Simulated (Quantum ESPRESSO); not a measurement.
# ZnS (F-43m): what a setting does to the phonons, part 5 of 7

Wanted: convergence of the phonon frequencies of ZnS (F-43m).

Quantum ESPRESSO 7.5; DFT LDA, scalar-relativistic, plane waves, PseudoDojo norm-conserving pseudopotentials.

So far. Step 18 (Zone-centre response, cutoff 105 Ry): The highest optical mode without the LO-TO term lies at 291.2 cm⁻¹, +0.0 from the run before. Step 19 (The series together: ecutwfc): The loosest runs are far off; in its optical modes the run next to the reference lies 0.00 cm⁻¹ from it. The relaxed cell has a = 5.298 Å (conventional setting).

The database entry behind the starting cell differs from later determinations by our own check (about 0.1 % short), so it need not match the best structure at ambient conditions.

## (31) Ground state, k mesh 16×16×16

scf.in

```
&CONTROL
  calculation = 'scf'
  prefix      = 'x'
  outdir      = './tmp'
  pseudo_dir  = './pseudo'
  tprnfor     = .true.
  tstress     = .true.
/
&SYSTEM
  ibrav       = 0
  nat         = 2
  ntyp        = 2
  ecutwfc     = 84.0
  occupations = 'fixed'
  nbnd        = 15
/
&ELECTRONS
  conv_thr         = 1.0d-12
  mixing_beta      = 0.7
  electron_maxstep = 100
/
ATOMIC_SPECIES
 Zn     65.3800  Zn.upf
 S      32.0600  S.upf
CELL_PARAMETERS angstrom
    -2.648752439    0.000000000    2.648752439
     0.000000000    2.648752439    2.648752439
    -2.648752439    2.648752439    0.000000000
ATOMIC_POSITIONS crystal
 Zn     0.250000000   0.250000000   0.250000000
 S      0.000000000   0.000000000   0.000000000
K_POINTS automatic
 16 16 16 0 0 0
```

The run is started by

```bash
> OMP_NUM_THREADS=1 mpirun -n 8 pw.x -nk 8 -in scf.in > scf.out
```

What it wrote:

```text
[banners, grids, parts of the stress and lines that vanish by symmetry left out]
[banner, memory and clock lines left out]
Program PWSCF v.7.5

[...]
kinetic-energy cutoff     =      84.0000  Ry
     charge density cutoff     =     336.0000  Ry
     scf convergence threshold =      1.0E-12
[...]
Exchange-correlation= SLA  PW   NOGX NOGC
                           (   1   4   0   0   0   0   0)
[...]
24 Sym. Ops. (no inversion) found
[...]
number of k points=   145
[...]
End of self-consistent calculation
[...]
highest occupied, lowest unoccupied level (ev):     7.9275   10.0508
!    total energy              =    -440.08071546 Ry
[...]
convergence has been achieved in  10 iterations
[...]
atom    1 type  1   force =     0.00000000    0.00000000    0.00000000
     atom    2 type  2   force =     0.00000000    0.00000000    0.00000000
     Total force =     0.000000     Total SCF correction =     0.000000
[...]
total   stress  (Ry/bohr**3)                   (kbar)     P=        0.00
[...]
XML data file, charge density, pseudopotentials, collected wavefunctions
```

It took 19 s on 8 MPI ranks of Arm Neoverse V2, shared host; 2.5 min of CPU time.

## (32) Linear response at Γ, k mesh 16×16×16

It starts from a fresh copy of the ground state of step 31.

ph.in

```
phonons
&INPUTPH
  prefix = 'x'
  outdir = './tmp'
  fildyn = 's.dyn'
  tr2_ph = 1.0d-18
  epsil  = .true.
/
0.000000000000 0.000000000000 0.000000000000
```

The run is started by

```bash
> OMP_NUM_THREADS=1 mpirun -n 8 ph.x -nk 8 -in ph.in > ph.out
```

What it wrote:

```text
[banners, grids, parts of the stress and lines that vanish by symmetry left out]
[banner, memory and clock lines left out]
Program PHONON v.7.5

[...]
Exchange-correlation= PW
                           (   1   4   0   0   0   0   0)
[...]
kinetic-energy cut-off    =      84.0000  Ry
     charge density cut-off    =     336.0000  Ry
     convergence threshold     =      1.0E-18
[...]
Exchange-correlation= PW
                           (   1   4   0   0   0   0   0)
[...]
q = (   0.0000000   0.0000000   0.0000000 )
     25 Sym.Ops. (with q -> -q+G )
     G cutoff =  426.4715  (  26229 G-vectors)     FFT grid: ( 45, 45, 45)
     number of k points=   145
[...]
Mode symmetry, T_d (-43m)  point group:
[...]
Dielectric constant
[...]
End of electric fields calculation
          Dielectric constant in cartesian axis
          (       6.216623906       0.000000000       0.000000000 )
          (       0.000000000       6.216623906      -0.000000000 )
          (       0.000000000      -0.000000000       6.216623906 )
          Effective charges (d Force / dE) in cartesian axis without acoustic sum rule applied (asr)
           atom    1  Zn    Mean Z*:        1.90773
      Ex  (        1.90773        0.00000       -0.00000 )
      Ey  (       -0.00000        1.90773        0.00000 )
      Ez  (        0.00000        0.00000        1.90773 )
           atom    2  S     Mean Z*:       -1.90787
      Ex  (       -1.90787        0.00000       -0.00000 )
      Ey  (        0.00000       -1.90787       -0.00000 )
      Ez  (       -0.00000        0.00000       -1.90787 )
          Effective charges Sum: Mean:       -0.00013
[...]
Effective charges (d Force / dE) in cartesian axis with asr applied:
           atom    1  Zn    Mean Z*:        1.90780
[...]
atom    2  S     Mean Z*:       -1.90780
[...]
Representation #   1 modes #   1   2   3
[...]
End of self-consistent calculation
     Convergence has been achieved
     Representation #   2 modes #   4   5   6
[...]
iter #   2   av.it.:  18.9
      thresh= 3.189E-04 alpha_mix =  0.700 |ddv_scf|^2 =  7.564E-07
```

Run time: 7.4 min. Hardware: 8 MPI ranks.

The run was cut off at its time limit.

## (33) The series together: k divisions

No sum rule. Series, by row:

```
k divisions (longest)  mode 1 (cm⁻¹)  mode 2 (cm⁻¹)  mode 3 (cm⁻¹)  mode 4 (cm⁻¹)  mode 5 (cm⁻¹)  mode 6 (cm⁻¹)  mean ε∞  pressure (GPa)  CPU time (s)
                    2           2.28           2.28           2.28            295            295            295    27.36            6.57         229.2
                    3           3.03           3.03           3.03          291.9          291.9          291.9    12.49            1.51         199.3
                    4           1.75           1.75           1.75          291.4          291.4          291.4    8.722            0.38           309
                    6          -1.32          -1.32          -1.32          291.2          291.2          291.2    6.746            0.03         559.9
                    8          -2.83          -2.83          -2.83          291.2          291.2          291.2    6.348               0          1077
```

Shifts of the modes along the series. The frequency less that of the tightest run, optical mode 1 by k divisions:

```
k divisions  frequency less that of the tightest run, optical mode 1 (cm⁻¹)
       2.00                                                            3.81
       3.00                                                            0.72
       4.00                                                            0.22
       6.00                                                            0.02
       8.00                                                               0
```

The optical modes lie up to 3.8 cm⁻¹ from the reference run of the series, and 0.02 cm⁻¹ in the run next to it. These are the frequencies of ph.x before the sum rule.

## (34) Self-consistent run for the response, ecutrho 336 Ry

Edit scf.in of step 31 so:

```diff
@@ -32,2 +32,2 @@
 K_POINTS automatic
- 16 16 16 0 0 0
+ 12 12 12 0 0 0
```

The run is started by

```bash
> OMP_NUM_THREADS=1 mpirun -n 8 pw.x -nk 8 -in scf.in > scf.out
```

What it wrote:

```text
[banners, grids, parts of the stress and lines that vanish by symmetry left out]
[banner, memory and clock lines left out]
Program PWSCF v.7.5

[...]
kinetic-energy cutoff     =      84.0000  Ry
     charge density cutoff     =     336.0000  Ry
     scf convergence threshold =      1.0E-12
[...]
Exchange-correlation= SLA  PW   NOGX NOGC
                           (   1   4   0   0   0   0   0)
[...]
24 Sym. Ops. (no inversion) found
[...]
number of k points=    72
[...]
End of self-consistent calculation
[...]
highest occupied, lowest unoccupied level (ev):     7.9276   10.0508
!    total energy              =    -440.08071488 Ry
[...]
convergence has been achieved in  11 iterations
[...]
atom    1 type  1   force =    -0.00000000    0.00000000    0.00000000
     atom    2 type  2   force =     0.00000000    0.00000000   -0.00000000
     Total force =     0.000000     Total SCF correction =     0.000000
[...]
total   stress  (Ry/bohr**3)                   (kbar)     P=        0.01
[...]
XML data file, charge density, pseudopotentials, collected wavefunctions
```

Wall time 10 s (8 MPI ranks); 79 s of CPU time.

## (35) Zone-centre response, ecutrho 336 Ry

The density cutoff sets the real-space grid. Four times the wave cutoff is exact for the density of norm-conserving files; finer grids help exchange and correlation, core corrections and augmentation charges.

It starts from a fresh copy of the ground state of step 34.

ph.in is that of step 32.

The run is started by

```bash
> OMP_NUM_THREADS=1 mpirun -n 8 ph.x -nk 8 -in ph.in > ph.out
```

What it wrote:

```text
[banners, grids, parts of the stress and lines that vanish by symmetry left out]
[banner, memory and clock lines left out]
Program PHONON v.7.5

[...]
Exchange-correlation= PW
                           (   1   4   0   0   0   0   0)
[...]
kinetic-energy cut-off    =      84.0000  Ry
     charge density cut-off    =     336.0000  Ry
     convergence threshold     =      1.0E-18
[...]
Exchange-correlation= PW
                           (   1   4   0   0   0   0   0)
[...]
q = (   0.0000000   0.0000000   0.0000000 )
     25 Sym.Ops. (with q -> -q+G )
     G cutoff =  426.4715  (  26229 G-vectors)     FFT grid: ( 45, 45, 45)
     number of k points=    72
[...]
Mode symmetry, T_d (-43m)  point group:
[...]
Dielectric constant
[...]
[... iterations left out ...]
      iter #   5   av.it.:  18.1
      thresh= 1.719E-07 alpha_mix =  0.700 |ddv_scf|^2 =  1.294E-13
```

Wall time 74 s (8 MPI ranks).

The run was cut off at its time limit.

## (36) Self-consistent run for the response, ecutrho 504 Ry

Edit scf.in of step 34 so:

```diff
@@ -13,2 +13,3 @@
   ecutwfc     = 84.0
+  ecutrho     = 504.0
   occupations = 'fixed'
```

The run is started by

```bash
> OMP_NUM_THREADS=1 mpirun -n 8 pw.x -nk 8 -in scf.in > scf.out
```

What it wrote:

```text
[banners, grids, parts of the stress and lines that vanish by symmetry left out]
[banner, memory and clock lines left out]
Program PWSCF v.7.5

[...]
kinetic-energy cutoff     =      84.0000  Ry
     charge density cutoff     =     504.0000  Ry
     scf convergence threshold =      1.0E-12
[...]
Exchange-correlation= SLA  PW   NOGX NOGC
                           (   1   4   0   0   0   0   0)
[...]
24 Sym. Ops. (no inversion) found
[...]
number of k points=    72
[...]
End of self-consistent calculation
[...]
highest occupied, lowest unoccupied level (ev):     7.9276   10.0508
!    total energy              =    -440.08071488 Ry
[...]
convergence has been achieved in  11 iterations
[...]
atom    1 type  1   force =     0.00000000    0.00000000   -0.00000000
     atom    2 type  2   force =    -0.00000000    0.00000000    0.00000000
     Total force =     0.000000     Total SCF correction =     0.000000
[...]
total   stress  (Ry/bohr**3)                   (kbar)     P=        0.01
[...]
XML data file, charge density, pseudopotentials, collected wavefunctions
```

The job ended after 10 s (8 MPI ranks).

## (37) Linear response at Γ, ecutrho 504 Ry

It starts from a fresh copy of the ground state of step 36.

ph.in is that of step 35.

The run is started by

```bash
> OMP_NUM_THREADS=1 mpirun -n 8 ph.x -nk 8 -in ph.in > ph.out
```

What it wrote:

```text
[banners, grids, parts of the stress and lines that vanish by symmetry left out]
[banner, memory and clock lines left out]
Program PHONON v.7.5

[...]
Exchange-correlation= PW
                           (   1   4   0   0   0   0   0)
[...]
kinetic-energy cut-off    =      84.0000  Ry
     charge density cut-off    =     504.0000  Ry
     convergence threshold     =      1.0E-18
[...]
Exchange-correlation= PW
                           (   1   4   0   0   0   0   0)
[...]
q = (   0.0000000   0.0000000   0.0000000 )
     25 Sym.Ops. (with q -> -q+G )
     G cutoff =  639.7072  (  47831 G-vectors)     FFT grid: ( 54, 54, 54)
     G cutoff =  426.4715  (  26229 G-vectors)  smooth grid: ( 45, 45, 45)
     number of k points=    72
[...]
Mode symmetry, T_d (-43m)  point group:
[...]
Dielectric constant
[...]
[... iterations left out ...]
      iter #   5   av.it.:  18.5
      thresh= 1.308E-07 alpha_mix =  0.700 |ddv_scf|^2 =  7.487E-14
```

Elapsed: 85 s, on 8 MPI ranks.

The run was cut off at its time limit.

## (38) Ground state, ecutrho 672 Ry

Edit scf.in of step 36 so:

```diff
@@ -13,3 +13,3 @@
   ecutwfc     = 84.0
-  ecutrho     = 504.0
+  ecutrho     = 672.0
   occupations = 'fixed'
```

The run is started by

```bash
> OMP_NUM_THREADS=1 mpirun -n 8 pw.x -nk 8 -in scf.in > scf.out
```

What it wrote:

```text
[banners, grids, parts of the stress and lines that vanish by symmetry left out]
[banner, memory and clock lines left out]
Program PWSCF v.7.5

[...]
kinetic-energy cutoff     =      84.0000  Ry
     charge density cutoff     =     672.0000  Ry
     scf convergence threshold =      1.0E-12
[...]
Exchange-correlation= SLA  PW   NOGX NOGC
                           (   1   4   0   0   0   0   0)
[...]
24 Sym. Ops. (no inversion) found
[...]
number of k points=    72
[...]
End of self-consistent calculation
[...]
highest occupied, lowest unoccupied level (ev):     7.9276   10.0508
!    total energy              =    -440.08071488 Ry
[...]
convergence has been achieved in  11 iterations
[...]
atom    1 type  1   force =     0.00000000    0.00000000    0.00000000
     atom    2 type  2   force =     0.00000000    0.00000000    0.00000000
     Total force =     0.000000     Total SCF correction =     0.000000
[...]
total   stress  (Ry/bohr**3)                   (kbar)     P=        0.01
[...]
XML data file, charge density, pseudopotentials, collected wavefunctions
```

Wall time 10 s (8 MPI ranks).

## (39) Zone-centre response, ecutrho 672 Ry

It starts from a fresh copy of the ground state of step 38.

ph.in is that of step 37.

The run is started by

```bash
> OMP_NUM_THREADS=1 mpirun -n 8 ph.x -nk 8 -in ph.in > ph.out
```

What it wrote:

```text
[banners, grids, parts of the stress and lines that vanish by symmetry left out]
[banner, memory and clock lines left out]
Program PHONON v.7.5

[...]
Exchange-correlation= PW
                           (   1   4   0   0   0   0   0)
[...]
kinetic-energy cut-off    =      84.0000  Ry
     charge density cut-off    =     672.0000  Ry
     convergence threshold     =      1.0E-18
[...]
Exchange-correlation= PW
                           (   1   4   0   0   0   0   0)
[...]
q = (   0.0000000   0.0000000   0.0000000 )
     25 Sym.Ops. (with q -> -q+G )
     G cutoff =  852.9430  (  73889 G-vectors)     FFT grid: ( 60, 60, 60)
     G cutoff =  426.4715  (  26229 G-vectors)  smooth grid: ( 45, 45, 45)
     number of k points=    72
[...]
Mode symmetry, T_d (-43m)  point group:
[...]
Dielectric constant
[...]
[... iterations left out ...]
      iter #   6   av.it.:  18.5
      thresh= 2.336E-08 alpha_mix =  0.700 |ddv_scf|^2 =  3.774E-16
```

Wall time 1.7 min (8 MPI ranks).

The run was cut off at its time limit.

## (40) Self-consistent run for the response, ecutrho 840 Ry

Edit scf.in of step 38 so:

```diff
@@ -13,3 +13,3 @@
   ecutwfc     = 84.0
-  ecutrho     = 672.0
+  ecutrho     = 840.0
   occupations = 'fixed'
```

The run is started by

```bash
> OMP_NUM_THREADS=1 mpirun -n 8 pw.x -nk 8 -in scf.in > scf.out
```

What it wrote:

```text
[banners, grids, parts of the stress and lines that vanish by symmetry left out]
[banner, memory and clock lines left out]
Program PWSCF v.7.5

[...]
kinetic-energy cutoff     =      84.0000  Ry
     charge density cutoff     =     840.0000  Ry
     scf convergence threshold =      1.0E-12
[...]
Exchange-correlation= SLA  PW   NOGX NOGC
                           (   1   4   0   0   0   0   0)
[...]
24 Sym. Ops. (no inversion) found
[...]
number of k points=    72
[...]
End of self-consistent calculation
[...]
highest occupied, lowest unoccupied level (ev):     7.9276   10.0508
!    total energy              =    -440.08071488 Ry
[...]
convergence has been achieved in  11 iterations
[...]
atom    1 type  1   force =     0.00000000   -0.00000000   -0.00000000
     atom    2 type  2   force =    -0.00000000    0.00000000    0.00000000
     Total force =     0.000000     Total SCF correction =     0.000000
[...]
total   stress  (Ry/bohr**3)                   (kbar)     P=        0.01
[...]
XML data file, charge density, pseudopotentials, collected wavefunctions
```

Run time: 11 s. Hardware: 8 MPI ranks; 89 s of CPU time.

## (41) Linear response at Γ, ecutrho 840 Ry

It starts from a fresh copy of the ground state of step 40.

ph.in is that of step 39.

The run is started by

```bash
> OMP_NUM_THREADS=1 mpirun -n 8 ph.x -nk 8 -in ph.in > ph.out
```

What it wrote:

```text
[banners, grids, parts of the stress and lines that vanish by symmetry left out]
[banner, memory and clock lines left out]
Program PHONON v.7.5

[...]
Exchange-correlation= PW
                           (   1   4   0   0   0   0   0)
[...]
kinetic-energy cut-off    =      84.0000  Ry
     charge density cut-off    =     840.0000  Ry
     convergence threshold     =      1.0E-18
[...]
Exchange-correlation= PW
                           (   1   4   0   0   0   0   0)
[...]
q = (   0.0000000   0.0000000   0.0000000 )
     25 Sym.Ops. (with q -> -q+G )
     G cutoff = 1066.1787  ( 103379 G-vectors)     FFT grid: ( 72, 72, 72)
     G cutoff =  426.4715  (  26229 G-vectors)  smooth grid: ( 45, 45, 45)
     number of k points=    72
[...]
Mode symmetry, T_d (-43m)  point group:
[...]
Dielectric constant
[...]
End of electric fields calculation
          Dielectric constant in cartesian axis
          (       6.227268587       0.000000000      -0.000000000 )
          (       0.000000000       6.227268587       0.000000000 )
          (      -0.000000000      -0.000000000       6.227268587 )
          Effective charges (d Force / dE) in cartesian axis without acoustic sum rule applied (asr)
           atom    1  Zn    Mean Z*:        1.90793
      Ex  (        1.90793        0.00000       -0.00000 )
      Ey  (        0.00000        1.90793        0.00000 )
      Ez  (        0.00000        0.00000        1.90793 )
           atom    2  S     Mean Z*:       -1.90894
      Ex  (       -1.90894        0.00000       -0.00000 )
      Ey  (       -0.00000       -1.90894        0.00000 )
      Ez  (       -0.00000        0.00000       -1.90894 )
          Effective charges Sum: Mean:       -0.00101
[...]
Effective charges (d Force / dE) in cartesian axis with asr applied:
           atom    1  Zn    Mean Z*:        1.90844
[...]
atom    2  S     Mean Z*:       -1.90844
[...]
Representation #   1 modes #   1   2   3
[...]
iter #   1   av.it.:   8.8
      thresh= 1.000E-02 alpha_mix =  0.700 |ddv_scf|^2 =  2.748E-08
```

Elapsed: 2.2 min, on 8 MPI ranks.

The run was cut off at its time limit.

## (42) Ground state, ecutrho 1008 Ry

Edit scf.in of step 40 so:

```diff
@@ -13,3 +13,3 @@
   ecutwfc     = 84.0
-  ecutrho     = 840.0
+  ecutrho     = 1008.0
   occupations = 'fixed'
```

The run is started by

```bash
> OMP_NUM_THREADS=1 mpirun -n 8 pw.x -nk 8 -in scf.in > scf.out
```

What it wrote:

```text
[banners, grids, parts of the stress and lines that vanish by symmetry left out]
[banner, memory and clock lines left out]
Program PWSCF v.7.5

[...]
kinetic-energy cutoff     =      84.0000  Ry
     charge density cutoff     =    1008.0000  Ry
     scf convergence threshold =      1.0E-12
[...]
Exchange-correlation= SLA  PW   NOGX NOGC
                           (   1   4   0   0   0   0   0)
[...]
24 Sym. Ops. (no inversion) found
[...]
number of k points=    72
[...]
End of self-consistent calculation
[...]
highest occupied, lowest unoccupied level (ev):     7.9276   10.0508
!    total energy              =    -440.08071488 Ry
[...]
convergence has been achieved in  11 iterations
[...]
atom    1 type  1   force =    -0.00000000   -0.00000000    0.00000000
     atom    2 type  2   force =     0.00000000    0.00000000   -0.00000000
     Total force =     0.000000     Total SCF correction =     0.000000
[...]
total   stress  (Ry/bohr**3)                   (kbar)     P=        0.01
[...]
XML data file, charge density, pseudopotentials, collected wavefunctions
```

Wall time 12 s (8 MPI ranks); 97 s of CPU time.

[end of part 5 of 7]

[Host names and launcher messages were left out of these logs when they were recorded.]

[Logs are printed without paths, hosts, clocks, repeated set-up lines and the standing remarks that a program may print on its own settings, such as how far it seeks lower states.]

[Hosts, paths, dates, database ids (printed as entryN), source tags and the programs' standing remarks are cut or masked in the printed files.]
